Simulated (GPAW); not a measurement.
Records of electronic-structure calculations.

How the form of the self-energy moves the gap of GaAs (P6_3mc). Symmetry: P6_3mc, No. 186, hexagonal system. Conventional cell: a = 3.994 Å, b = 3.994 Å, c = 6.586 Å, α = 90.00°, β = 90.00°, γ = 120.00°. Ga has 4 As at 2.45 to 2.46 Å nearest. Nearest to As lie 4 Ga at 2.45 to 2.46 Å. Farther neighbours are not listed. The calculation used DFT, LDA, plane waves, PAW (and 1 further level or step) in GPAW 26.7.0, with cutoff 450 eV, GPAW PAW setups 1.2.1 data release, 3×3×2 k-mesh, nbands 216 in one of its runs. The G0W0, Godby-Needs plasmon pole is 1.504 eV, the G0W0, full frequency, Hilbert transform is 1.525 eV and the G0W0, multipole is 1.517 eV. The known limits are not at the basis limit; no spin-orbit coupling; coarse k mesh. It took 4 runs, 2.2 min in all on 4 MPI ranks of Arm Neoverse V2, shared host (the runs of this entry). G0W0, full frequency, Hilbert transform: +0.021 eV against G0W0, Godby-Needs plasmon pole. G0W0, multipole: +0.013 eV against G0W0, Godby-Needs plasmon pole. The cell and positions are those that the Materials Project relaxed with its own functionals (PBE, PBE+U or r2SCAN), kept fixed. This is not the form that GaAs usually takes at ambient conditions. Limits: no spin-orbit coupling. Bands and cutoff are finite, so the gap is not at the basis limit. The miss can reach some tenths of an eV and take either sign; the mesh is an error of its own. The 3×3×2 mesh is coarse for this cell, which bears on the long-range parts of exchange and screening.

```xyz
4
Lattice="3.9936 0.0000 0.0000 -1.9968 3.4586 0.0000 0.0000 0.0000 6.5861" Properties=species:S:1:pos:R:3 pbc="T T T"
Ga    0.0000    2.3057    6.5861
Ga    1.9968    1.1529    3.2931
As    0.0000    2.3057    2.4633
As    1.9968    1.1529    5.7564
```

[Paths, hosts, dates, memory and timing lines, banners, echoed tables and standing remarks are left out of the program output.]

[Logs are printed without paths, hosts, clocks, repeated set-up lines and the standing remarks that a program may print on its own settings, such as how far it seeks lower states.]

[Runs of the session that timed out or met a known fault of the program may be left out.]

[Hosts, paths, dates, database ids (printed as entryN), source tags and the programs' standing remarks are cut or masked in the printed files.]
